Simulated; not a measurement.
# V_C (site 1) in SiC (P6_3mc), charge 0, part 2 of 2

Wanted: the geometry of V_C (site 1) at charge 0 in SiC (P6_3mc), and the states that it brings. We take a cell of 108 host atoms with 1 C taken out.

Plane-wave PAW DFT, r2SCAN and PBEsol; relaxation and single points of a defect supercell.

So far: Starting point; Geometry, r2SCAN.

## Step 3: Single point

Level of this step: plane-wave PAW DFT, r2SCAN; single point of a neutral defect supercell on the structure relaxed with r2SCAN; PAW set soft_1.

Defect states can disperse in a cell of this size, so the energy is taken again at a 2×2×2 shifted mesh, on the relaxed structure. This run also reports how far each state near the gap is spread.

The sampling is now a 2×2×2 shifted mesh.

Contents of q0.point/input.yaml:

```yaml
crystal:
  checkpoint: "../q0.relax.run"
  host: checkpoint
basis:
  ecutwfc: 500
  xc_grid: 2
hamiltonian:
  xc: r2scan
  pseudopotentials: { kind: paw, paw: { folder: soft_1 } }
kpoints:
  mp_grid: { grid: [2, 2, 2], shift: [0.5, 0.5, 0.5] }
scf:
  occupations: { method: fermi_dirac, width: 0.01 }
  max_iter: 60
output:
  forces: true
  eigenvalues: true
  charged_corrections:
    epsilon: [7.09, 7.09, 7.35]
    static_epsilon: [10.43, 10.43, 10.95]
    defect_position: [0.555556, 0.444444, 0.541528]
  eigenstates: { localisation: true }
  populations: true
  band_densities: [{ bands: [v1, v1] }, { bands: [c1, c1] }]
  write_density: true
  write_potential: true
  volumetric_format: npy
checkpoint:
  read: "../q0.relax.run"
  write: "../q0.point.run"
  compress: false
  write_wavefunctions: false
  write_every: 100000
```

Run with:

```bash
$ dft run input.yaml --threads 4 --pin off --max-ram 15073MiB --backend cpu --events-out ev --progress --plain --runs-dir out
```

Numbers of over 12 decimals in the logs are rounded to 6 here.

Log:

```text
[...]
crystal.checkpoint: the structure is that of <dir>, a `relax` run, at its step 7: its result, under r2scan at a charge of 0 e; 107 atoms read, 0 with a starting moment; crystal.structure_sha256 for this input is
[...]
Crystal: 107 atoms, lattice volume = 1116.095 Å³
Basis set: ecut = 500 eV, 28399 PW (Γ), exchange–correlation on 144×144×240 points (8 copies of the dense FFT grid, shifted against one another)
Bands: 321, of which v1, the nominal top of the filled ones, is band 214 counted from 1 (213 counted from 0)
Symmetry: 1 space group operations
[...]
k-points: 4 of 8 (time reversal used)
[...]
SCF iter   7: F=-47875.317470 eV  HF=-47875.317470 eV  |F-HF|=1.10e-9  |Δ(HF+E_count)|=   2.83e-8  Δρ=8.40e-7  dr2=8.90e-9  dr2_τ=6.98e-10  ethr=2.34e-11  ⟨swp⟩=14.8  Hψ=9047  notcnv=0
SCF 1 converged in 7 iterations: F = -47875.317470 eV  dr2 = 8.90e-9
[...]
SCF converged after 7 iterations
Free energy (F): -47875.317470 eV
[...]
Internal energy: -47875.317470 eV  (E = F + TS)
E sigma→0 (E₀):  -47875.317470 eV
Fermi energy:    11.139164 eV
[...]
--- Forces (eV/Å), atoms counted from 1 ---
  atom   1  Si     0.05058190    -0.01561713     0.04392390
  atom   2  Si    -0.02298705     0.04509281     0.01970749
  [... 20 atoms left out ...]
  atom  23  C     -0.03627880    -0.00204578    -0.03264623
  [... 23 atoms left out ...]
  atom  47  C      0.00480178    -0.03575183     0.00970061
  [... 3 atoms left out ...]
  atom  51  Si    -0.08524752     0.15805064     0.16731788
  [... 1 atom left out ...]
  atom  53  Si     0.00759413     0.13459671    -0.07164553
  [... 2 atoms left out ...]
  atom  56  C      0.00679755    -0.03535043    -0.03715282
  [... 13 atoms left out ...]
  atom  70  C      0.01617378     0.01243248    -0.04792078
  [... 17 atoms left out ...]
  atom  88  Si    -0.03742250    -0.12726918    -0.21349387
  [... 3 atoms left out ...]
  atom  92  C      0.01863396     0.02043280    -0.03084634
  [... 1 atom left out ...]
  atom  94  C      0.03004794     0.05516047    -0.01656174
  [... 5 atoms left out ...]
  atom 100  Si    -0.14884151    -0.00461359    -0.09577097
  [... 7 atoms left out ...]
  max |Σ_I F_I| component: 3.24e-2 eV/Å
--- Band table (eV) ---
[...]
[... further k-points left out ...]
--- Löwdin populations: 107 sites ---
  site symbol       q [e]
     0     Si      2.9329
     1     Si      2.9452
  [... 20 atoms left out ...]
    22      C      4.9651
  [... 23 atoms left out ...]
    46      C      4.9234
  [... 3 atoms left out ...]
    50     Si      3.2704
  [... 1 atom left out ...]
    52     Si      3.2638
  [... 2 atoms left out ...]
    55      C      4.9361
  [... 13 atoms left out ...]
    69      C      4.9235
  [... 17 atoms left out ...]
    87     Si      3.2518
  [... 3 atoms left out ...]
    91      C      4.9245
  [... 1 atom left out ...]
    93      C      4.9623
  [... 5 atoms left out ...]
    99     Si      3.2640
  [... 7 atoms left out ...]
  spilling = 0.010243 (of n_electrons = 428.000000)
--- Band densities, each state counted as filled ---
  window                                       electrons  max residual (eV)  cut levels
  bands: [v1, v1]                               2.000000             1.8e-9           0
  bands: [c1, c1]                               2.000000             3.7e-4           0
```

Wall time 2.9 min (4 threads of Arm Neoverse V2, shared host); peak memory 7.9 GiB; 12 min of CPU time.

Under r2SCAN at a 2×2×2 shifted mesh the largest force component on this structure is 0.21 eV/Å, so it isn't at rest in these settings.

From eigenstates.tsv, first k-point; energies on the run's zero. The participation number counts the atoms that a state is spread over, of 107; bands count from 0.

| spin | band | energy (eV) | occupation | participation | largest share on | share |
| --- | --- | --- | --- | --- | --- | --- |
| both | 208 | 8.663 | 2.00 | 70.3 | C67 | 0.03 |
| both | 209 | 8.743 | 2.00 | 77.1 | C7 | 0.03 |
| both | 210 | 8.832 | 2.00 | 72.2 | C81 | 0.03 |
| both | 211 | 8.884 | 2.00 | 70.6 | C78 | 0.03 |
| both | 212 | 9.000 | 2.00 | 77.9 | C10 | 0.02 |
| both | 213 | 10.263 | 2.00 | 13.3 | Si100 | 0.15 |
| both | 214 | 11.666 | 0.00 | 13.5 | Si88 | 0.18 |
| both | 215 | 11.928 | 0.00 | 19.4 | Si53 | 0.14 |
| both | 216 | 12.253 | 0.00 | 88.1 | Si88 | 0.03 |
| both | 217 | 12.305 | 0.00 | 87.9 | Si53 | 0.03 |
| both | 218 | 12.481 | 0.00 | 85.3 | Si51 | 0.03 |

Under r2SCAN at the first k-point of a 2×2×2 shifted mesh, the highest filled state is spread over 13 of 107 atoms, and the lowest empty one, 1.40 eV above it, is spread over 13 of 107 atoms.

Valence electrons by atom (Löwdin), nearest atoms first, with the excess over far atoms of the same element, which can also hold differences between inequivalent host sites (the log counts sites from 0):

| atom | distance from the centre (Å) | electrons | excess |
| --- | --- | --- | --- |
| Si53 | 1.81 | 3.264 | 0.320 |
| Si51 | 1.82 | 3.270 | 0.327 |
| Si88 | 1.85 | 3.252 | 0.308 |
| Si100 | 1.88 | 3.264 | 0.320 |
| C92 | 2.92 | 4.924 | -0.050 |
| C56 | 2.95 | 4.936 | -0.039 |
| C47 | 2.97 | 4.923 | -0.052 |
| C70 | 3.00 | 4.923 | -0.051 |

Smooth density of the highest filled band in the ac plane at fractional y = 0.444, through the centre, with atoms of Si and C within 0.45 Å of it.

Values in Å⁻³, 13 rows by 16 columns, each cell a mean:
```
0.00 0.00 0.00 0.00 0.00 0.00 0.00 0.00 0.00 0.00 0.00 0.00 0.00 0.00 0.00 0.00
0.00 0.00 0.00 0.00 0.00 0.00 0.00 0.00 0.00 0.00 0.00 0.00 0.00 0.00 0.00 0.00
0.00 0.00 0.00 0.00 0.00 0.00 0.00 0.00 0.00 0.00 0.00 0.00 0.00 0.00 0.00 0.00
0.00 0.00 0.00 0.00 0.00 0.00 0.01 0.01 0.01 0.00 0.00 0.00 0.00 0.00 0.00 0.00
0.00 0.00 0.00 0.00 0.00 0.00 0.01 0.04 0.04 0.02 0.00 0.00 0.00 0.00 0.00 0.00
0.01 0.01 0.02 0.02 0.03 0.01 0.05 0.08 0.05 0.01 0.02 0.02 0.00 0.02 0.02 0.02
0.01 0.01 0.01 0.01 0.02 0.00 0.01 0.01 0.01 0.04 0.11 0.08 0.01 0.02 0.01 0.01
0.00 0.00 0.00 0.00 0.00 0.00 0.00 0.00 0.00 0.01 0.01 0.01 0.00 0.00 0.00 0.00
0.00 0.00 0.00 0.00 0.00 0.00 0.00 0.00 0.00 0.00 0.00 0.00 0.00 0.00 0.00 0.00
0.00 0.00 0.00 0.00 0.00 0.00 0.00 0.00 0.00 0.00 0.00 0.00 0.00 0.00 0.00 0.00
0.00 0.00 0.00 0.00 0.00 0.00 0.00 0.00 0.00 0.00 0.00 0.00 0.00 0.00 0.00 0.00
0.00 0.00 0.00 0.00 0.00 0.00 0.00 0.00 0.00 0.00 0.00 0.00 0.00 0.00 0.00 0.00
0.00 0.00 0.00 0.00 0.00 0.00 0.00 0.00 0.00 0.00 0.00 0.00 0.00 0.00 0.00 0.00
```
Columns run along a (9.2 Å), rows up along c (15.1 Å). Atoms in or near the plane, at fractional coordinates: Si at (0.23, 0.34), Si at (0.22, 0.67), C at (0.22, 0.21), C at (0.22, 0.54), Si at (0.56, 0.33), Si at (0.53, 0.66), C at (0.56, 0.21), Si at (0.89, 0.33), Si at (0.88, 0.66), C at (0.89, 0.21), C at (0.90, 0.54).

Smooth density of the lowest empty band in the ac plane at fractional y = 0.444, through the centre, with atoms of Si and C within 0.45 Å of it.

Ten steps, logarithmic in the rise over the least value, from '0' (0.000 Å⁻³) to '9' (0.064 Å⁻³), each cell a mean:
```
00000000000000000000000000
00000000000000000000000000
00000000000000000000000000
00000000000000000000000000
00001111100000000001111000
00001222211221111111121100
00001232113443222322222100
10000111123443222221111101
11111102222345677653212222
23334222234556678876424432
55557666346765368998547666
66556665358886358998446567
55421221146775457886433224
22210000123443334443222101
00000000001110012232100000
11000000111222123431011011
11110001111121112210111011
10001100000000000000001111
00001111000011110000012210
10000000000011111000000121
11110000011000000000000011
00000000000000000000000000
00000000000000000000000000
00000000000000000000000000
```
Columns run along a (9.2 Å), rows up along c (15.1 Å). Atoms in or near the plane, at fractional coordinates: Si at (0.23, 0.34), Si at (0.22, 0.67), C at (0.22, 0.21), C at (0.22, 0.54), Si at (0.56, 0.33), Si at (0.53, 0.66), C at (0.56, 0.21), Si at (0.89, 0.33), Si at (0.88, 0.66), C at (0.89, 0.21), C at (0.90, 0.54).

Electrostatic potential energy in the ac plane at fractional y = 0.444, through the centre, with atoms of Si and C within 0.45 Å of it. With pseudopotentials it is smooth inside the atoms' cores, unlike the true potential.

Values in eV, 13 rows by 16 columns, each cell a mean:
```
  7   7  10  12  11   8   6   9  11  12   9   6   8  11  12  10
  6   6  11  12  12   8   5   9  12  12   9   5   8  12  12  11
  5   5   9  11  10   7   4   8  11  11   7   2   6  10  11   9
 10   9   1  -7  -2   9   9   5  -4   0   9   9   9  -2  -6   3
  9   9 -11 -12 -15   6   9  -9 -16 -18   4  11   5 -17 -13 -11
 10  10   1 -17  -7   8   8   9   9  10  10   9   9  -4 -16  -1
  2   2   5  -4   2   6   2   7  12  12   5 -10  -3   1  -6   3
 10  10   9   4   6  10  10  10   7   6   9   8   9   8   5   9
  7   9 -10 -16 -19   2   9  -1 -19 -17  -6   9   6 -17 -14 -16
 11  11   5 -12  -5   9  11   8  -8 -10   7  11  10  -2 -14   1
  4   3   1 -16 -10   5   3   5 -14 -15   4   3   5  -7 -18  -3
  8   8  11  12  12   9   7  10  12  12  11   8   9  12  12  12
  5   4  10  12  11   7   3   8  12  12   9   3   6  11  12  10
```
Columns run along a (9.2 Å; values clipped at the 3rd and 97th percentile), rows up along c (15.1 Å). Atoms in or near the plane, at fractional coordinates: Si at (0.23, 0.34), Si at (0.22, 0.67), C at (0.22, 0.21), C at (0.22, 0.54), Si at (0.56, 0.33), Si at (0.53, 0.66), C at (0.56, 0.21), Si at (0.89, 0.33), Si at (0.88, 0.66), C at (0.89, 0.21), C at (0.90, 0.54).

## Step 4: Single point on the relaxed structure, PBEsol

PBEsol on the same structure is run to see how far the result rests on the functional, though not on the errors that semilocal functionals share. This run also reports how far each state near the gap is spread.

q0.pbesol/input.yaml, as its differences from q0.point/input.yaml of step 3:

```diff
@@ -4,7 +4,7 @@
 basis:
-  ecutwfc: 500
+  ecutwfc: 420
   xc_grid: 2
 hamiltonian:
-  xc: r2scan
-  pseudopotentials: { kind: paw, paw: { folder: soft_1 } }
+  xc: pbesol
+  pseudopotentials: { kind: paw, paw: { folder: soft_1 }, xc_functional: pbe }
 kpoints:
@@ -28,4 +28,3 @@
 checkpoint:
-  read: "../q0.relax.run"
-  write: "../q0.point.run"
+  write: "../q0.pbesol.run"
   compress: false
```

Log:

```text
[...]
Crystal: 107 atoms, lattice volume = 1116.095 Å³
Basis set: ecut = 420 eV, 21747 PW (Γ), exchange–correlation on 128×128×216 points (8 copies of the dense FFT grid, shifted against one another)
Bands: 321, of which v1, the nominal top of the filled ones, is band 214 counted from 1 (213 counted from 0)
Symmetry: 1 space group operations
[...]
k-points: 4 of 8 (time reversal used)
[...]
SCF iter   1: F=—  HF=-46735.027833 eV  |F-HF|=—  |Δ(HF+E_count)|=         —  Δρ=1.32e-1  dr2=2.39e2  ethr=3.10e-3  ⟨swp⟩=6.0  Hψ=5920  notcnv=0  defer=298
[...]
SCF iter   8: F=-46659.517831 eV  HF=-46659.517831 eV  |F-HF|=2.39e-9  |Δ(HF+E_count)|=   7.06e-8  Δρ=1.61e-6  dr2=3.25e-8  ethr=2.34e-11  ⟨swp⟩=22.0  Hψ=14503  notcnv=0
SCF 1 converged in 8 iterations: F = -46659.517831 eV  dr2 = 3.25e-8
[...]
SCF converged after 8 iterations
Free energy (F): -46659.517831 eV
[...]
max |Σ_I F_I| component: 2.18e-5 eV/Å
--- Band table (eV) ---
[...]
[... further k-points left out ...]
--- Löwdin populations: 107 sites ---
  site symbol       q [e]
     0     Si      3.0001
     1     Si      3.0115
[...]
22      C      4.9051
[...]
46      C      4.8649
[...]
50     Si      3.3160
  [... 1 atom left out ...]
    52     Si      3.3087
[...]
55      C      4.8770
[...]
69      C      4.8652
  [... 17 atoms left out ...]
    87     Si      3.2961
  [... 3 atoms left out ...]
    91      C      4.8657
  [... 1 atom left out ...]
    93      C      4.9023
  [... 5 atoms left out ...]
    99     Si      3.3068
  [... 7 atoms left out ...]
  spilling = 0.009643 (of n_electrons = 428.000000)
--- Band densities, each state counted as filled ---
  window                                       electrons  max residual (eV)  cut levels
  bands: [v1, v1]                               2.000000            9.4e-10           0
  bands: [c1, c1]                               2.000000             2.5e-4           0
[key lines of the parts left out:]
Fermi energy:    10.950779 eV
```

Elapsed: 2 min, on 4 threads; peak memory 6 GiB; 7.9 min of CPU time.

Under PBEsol at a 2×2×2 shifted mesh the largest force component on this structure is 0.28 eV/Å, so it isn't at rest in these settings.

Under PBEsol at the first k-point of a 2×2×2 shifted mesh, the highest filled state is spread over 14 of 107 atoms, and the lowest empty one, 1.16 eV above it, is spread over 16 of 107 atoms.

Smooth density of the highest filled band in the ac plane at fractional y = 0.444, through the centre, with atoms of Si and C within 0.45 Å of it.

Values in units of 1e-2 Å⁻³, 13 rows by 16 columns, each cell a mean:
```
0.0 0.0 0.0 0.0 0.0 0.0 0.0 0.0 0.0 0.0 0.0 0.0 0.0 0.0 0.0 0.0
0.0 0.0 0.0 0.0 0.0 0.0 0.0 0.0 0.0 0.0 0.0 0.0 0.0 0.0 0.0 0.0
0.0 0.0 0.0 0.0 0.1 0.1 0.0 0.1 0.1 0.1 0.0 0.0 0.0 0.0 0.0 0.0
0.0 0.0 0.0 0.0 0.0 0.1 0.5 1.1 1.0 0.3 0.1 0.1 0.0 0.0 0.0 0.0
0.0 0.0 0.0 0.1 0.1 0.2 1.3 4.1 4.1 1.9 0.4 0.0 0.0 0.1 0.0 0.1
0.9 0.8 1.9 1.9 3.0 0.8 4.3 7.7 5.1 1.4 1.6 1.6 0.4 2.5 1.7 2.1
1.0 1.1 1.4 0.9 1.8 0.5 0.8 0.9 0.6 3.9 9.9 7.7 1.1 1.5 1.0 1.3
0.0 0.1 0.0 0.0 0.0 0.0 0.0 0.1 0.3 0.8 1.1 0.7 0.1 0.1 0.1 0.0
0.0 0.0 0.0 0.0 0.0 0.0 0.1 0.2 0.1 0.2 0.5 0.2 0.1 0.1 0.0 0.1
0.0 0.0 0.0 0.0 0.0 0.0 0.0 0.0 0.0 0.0 0.0 0.0 0.0 0.1 0.3 0.1
0.0 0.0 0.0 0.0 0.0 0.0 0.0 0.0 0.0 0.1 0.1 0.0 0.0 0.1 0.2 0.1
0.0 0.0 0.0 0.0 0.0 0.0 0.0 0.0 0.0 0.0 0.0 0.0 0.0 0.0 0.0 0.0
0.0 0.0 0.0 0.0 0.0 0.0 0.0 0.0 0.0 0.0 0.0 0.0 0.0 0.0 0.0 0.0
```
Columns run along a (9.2 Å), rows up along c (15.1 Å). Atoms in or near the plane, at fractional coordinates: Si at (0.23, 0.34), Si at (0.22, 0.67), C at (0.22, 0.21), C at (0.22, 0.54), Si at (0.56, 0.33), Si at (0.53, 0.66), C at (0.56, 0.21), Si at (0.89, 0.33), Si at (0.88, 0.66), C at (0.89, 0.21), C at (0.90, 0.54).

## Step 5: Outcome

```json
{
 "charge": "0",
 "total moment": "none, the run has no spin polarisation",
 "energy gained in the first finished relaxation of this state as set up": "4.24 eV, from the randomly displaced start",
 "largest displacement from the ideal sites (r2SCAN)": "0.25 Å",
 "atoms nearest to the centre (r2SCAN)": "Si 1.81, Si 1.82, Si 1.85, Si 1.88, C 2.92, C 2.95, C 2.97, C 3.00 Å",
 "highest filled state at the first k-point (r2SCAN, 2×2×2 shifted mesh)": "spread over 13 of 107 atoms",
 "lowest empty state at the first k-point (r2SCAN, 2×2×2 shifted mesh)": "1.40 eV above it, spread over 13 of 107 atoms",
 "highest filled state at the first k-point (PBEsol, 2×2×2 shifted mesh)": "spread over 14 of 107 atoms",
 "lowest empty state at the first k-point (PBEsol, 2×2×2 shifted mesh)": "1.16 eV above it, spread over 16 of 107 atoms"
}
```

In words: At charge 0 the cell relaxes by 4.24 eV from its start (a figure that depends in part on that start) in its first finished relaxation; after the last one (r2SCAN) atoms stand up to 0.25 Å from the ideal sites; at the first k-point (r2SCAN, 2×2×2 shifted mesh) the highest filled state is spread over 13 of 107 atoms and the lowest empty one lies 1.40 eV above it. place-levels (r2SCAN) holds charge 0 at 0 μB (lowest) and 2 μB (0.20 eV over the lowest), and puts (+1/0) at 1.41 eV and (0/−1) at 2.40 eV (no change of the lowest state) above the valence top, with a gap of 2.37 eV. The energy fell by 4.241 eV from the randomly displaced start; against the sites as typed, Si51 ends farthest off, by 0.25 Å, once the mean shift is taken out. Under r2SCAN at a 2×2×2 shifted mesh the largest force component on this structure is 0.21 eV/Å, so it isn't at rest in these settings. What this leaves open (r2SCAN results): r2SCAN makes the gap too small and tends to spread out bound carriers; force components of up to 0.21 eV/Å remain in a run at the final settings.

[Logs are printed without paths, hosts, clocks, repeated set-up lines and the standing remarks that a program may print on its own settings, such as how far it seeks lower states.]

[Hosts, paths, dates, database ids (printed as entryN), source tags and the programs' standing remarks are cut or masked in the printed files.]

[A defect's name tells the site on which it was built; relaxed atoms can leave that site.]

[For some hosts the program warned that the k-mesh of the response run may be too coarse for force constants and the static dielectric constant; such warnings are not shown here.]
